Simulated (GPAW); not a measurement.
# O K edges of AlWO4, LiTiO2 and BaIrO3

How do the cations around the absorber shape the O K edge?

Each spectrum comes from a core-hole supercell calculation (GPAW, LDA, excited-electron core hole (neutral cell), supercells with 5.8 to 6.9 Å between holes, Gaussian full width 0.9 eV up to 4 eV, rising linearly to 3.5 eV at 25 eV, without spin-orbit coupling). Logs are left out.

## 1. The absorbers

| crystal | absorber's surroundings | own zero (eV) | rising edge (eV) | first and strongest maxima up to 24 eV above its own zero, eV (height) |
| --- | --- | --- | --- | --- |
| AlWO4 (Cmmm) | 1 Al at 1.89 Å and 2 W at 2.01 Å (distorted trigonal planar, site symmetry m2m) | 525.9 | 526.0 | 0.5 eV (0.79), 4.3 eV (2.38), 10.9 eV (2.13) and 20.2 eV (0.62) |
| LiTiO2 (R3m) | 3 Ti at 2.07 Å and 3 Li at 2.13 Å (octahedral, site symmetry 3m) | 526.2 | 526.2 | 0.9 eV (1.16), 2.9 eV (2.00), 5.2 eV (1.62), 7.8 eV (1.49) and 11.0 eV (2.02) |
| BaIrO3 (Pm-3m) | 2 Ir at 2.05 Å (linear, site symmetry 4/mmm) | 524.6 | 524.8 | 0.8 eV (1.04), 4.1 eV (1.80), 5.6 eV (1.84), 9.5 eV (1.36) and 11.6 eV (1.14) |

The rising edge is the photon energy at which the scaled intensity first reaches 0.6 (total-energy differences, less 8.8 eV, the free-atom term for the hole's spin); it carries a common error. In the free atom LDA prices this hole about 4 eV below PBE, which is itself good to a few eV.

## 2. The spectra

Energy from 524.6 eV, the lowest zero; each curve has a mean of 1 over its first 20 eV:

```tsv
E (eV)	AlWO4	LiTiO2	BaIrO3
-2.00	0.00	0.00	0.00
-1.25	0.00	0.00	0.00
-0.50	0.00	0.00	0.07
0.25	0.01	0.00	0.70
1.00	0.27	0.08	1.00
1.75	0.79	0.78	0.77
2.50	0.65	1.16	0.69
3.25	0.47	1.04	1.11
4.00	0.24	1.27	1.78
4.75	0.54	1.83	1.60
5.50	2.37	0.63	1.82
6.25	1.12	1.12	1.53
7.00	0.81	1.52	0.77
7.75	0.99	0.69	0.61
8.50	1.26	0.95	1.01
9.25	1.48	1.47	1.34
10.00	1.81	1.35	1.28
10.75	2.03	1.36	1.12
11.50	2.05	1.60	1.14
12.25	2.13	1.94	1.09
13.00	1.77	1.95	0.96
13.75	1.10	1.55	0.83
14.50	0.69	1.11	0.79
15.25	0.58	0.65	0.82
16.00	0.53	0.34	0.85
16.75	0.46	0.22	0.84
17.50	0.40	0.21	0.76
18.25	0.40	0.30	0.63
19.00	0.45	0.42	0.50
19.75	0.52	0.47	0.45
20.50	0.59	0.45	0.45
21.25	0.62	0.42	0.46
22.00	0.61	0.43	0.47
22.75	0.60	0.48	0.48
23.50	0.57	0.53	0.50
24.25	0.54	0.58	0.53
25.00	0.51	0.59	0.58
25.75	0.49	0.60	0.66
26.50	0.50	0.60	0.77
27.25	0.53	0.61	0.90
28.00	0.55	0.65	1.03
28.75	0.58	0.75	1.12
29.50	0.64	0.93	1.16
30.25	0.73	1.19	1.17
31.00	0.87	1.47	1.14
31.75	1.05	1.69	1.09
```

## 3. Reading

After the best relative shift (up to 4 eV allowed) the most alike pair, LiTiO2 (R3m) and AlWO4 (Cmmm), differs by 39 % r.m.s., the least alike, BaIrO3 (Pm-3m) and AlWO4 (Cmmm), by 49 %. Between 0 and 20 eV on the axis shown, these two part most near 4.2 eV, where BaIrO3 (Pm-3m) is higher by 1.6. The rising edges span 1.4 eV, lowest for BaIrO3 (Pm-3m). For AlWO4 (Cmmm): a K edge sees empty p states; the first features are O p mixed into the empty d states of the W neighbours, and the broad ones above probably into the cations' higher empty bands. For LiTiO2 (R3m): a K edge sees empty p states; the first features are O p mixed into the empty d states of the Ti neighbours, and the broad ones above probably into the cations' higher empty bands. For BaIrO3 (Pm-3m): a K edge sees empty p states; the first features are O p mixed into the empty d states of the Ir neighbours, and the broad ones above probably into the cations' higher empty bands.

 Lifetime broadening is put in by hand, and intensities beyond about 20 eV depend on it. Meshes are coarse enough for small ripples in AlWO4 (Cmmm), LiTiO2 (R3m) and BaIrO3 (Pm-3m). An odd electron count makes a spin-paired run metallic (right for a metal, not for a magnetic or distorted insulator) in AlWO4 (Cmmm), LiTiO2 (R3m) and BaIrO3 (Pm-3m). No gap over 0.35 eV is found on the unit cell's mesh (right for a metal, a fault of the functional for a small-gap or correlated insulator) in AlWO4 (Cmmm), LiTiO2 (R3m) and BaIrO3 (Pm-3m). Some cells keep the holes under 6.5 Å apart, so shapes are probably not fully converged. AlWO4 (Cmmm) and LiTiO2 (R3m) have several inequivalent sites of the absorber; only the listed one is shown, while a measurement adds them all. The structures are entries of the Crystallography Open Database and the Materials Project (computed), used as given.

Wall times in the study that this comes from, which may hold more runs than are used here (GPAW, LDA, cutoff 500 eV), on shared hosts:

| run | formula | atoms | k-mesh | spectrum's k-mesh | empty bands | core hole | hardware | wall time |
| --- | --- | --- | --- | --- | --- | --- | --- | --- |
| SCF | BaIrO3 | 5 | 6×6×6 | – | – | – | 4 MPI ranks of AMD EPYC 7R32 (Zen 2) | 14 s |
| SCF | BaIrO3 | 10 | 5×5×5 | – | – | – | 4 MPI ranks of AMD EPYC 7R32 (Zen 2) | 23 s |
| core-level spectrum | BaIrO3 | 10 | 5×5×5 | 6×6×6 | 95 | XCH | 4 MPI ranks of AMD EPYC 7R32 (Zen 2) | 71 s |
| SCF | LiTiO2 | 4 | 10×10×10 | – | – | – | 4 MPI ranks of Arm Neoverse V2 | 65 s |
| SCF | LiTiO2 | 28 | 3×3×3 | – | – | – | 4 MPI ranks of Arm Neoverse V2 | 2 min |
| core-level spectrum | LiTiO2 | 28 | 3×3×3 | 4×4×4 | 198 | XCH | 4 MPI ranks of Arm Neoverse V2 | 12 min |
| SCF | AlWO4 | 6 | 6×6×9 | – | – | – | 4 MPI ranks of Arm Neoverse V2 | 13 s |
| SCF | AlWO4 | 30 | 3×3×3 | – | – | – | 4 MPI ranks of Arm Neoverse V2 | 2.4 min |
| core-level spectrum | AlWO4 | 30 | 3×3×3 | 4×3×4 | 204 | XCH | 4 MPI ranks of Arm Neoverse V2 | 14 min |

[Logs are printed without paths, hosts, clocks, repeated set-up lines and the standing remarks that a program may print on its own settings, such as how far it seeks lower states.]

[Hosts, paths, dates, database ids (printed as entryN), source tags and the programs' standing remarks are cut or masked in the printed files.]
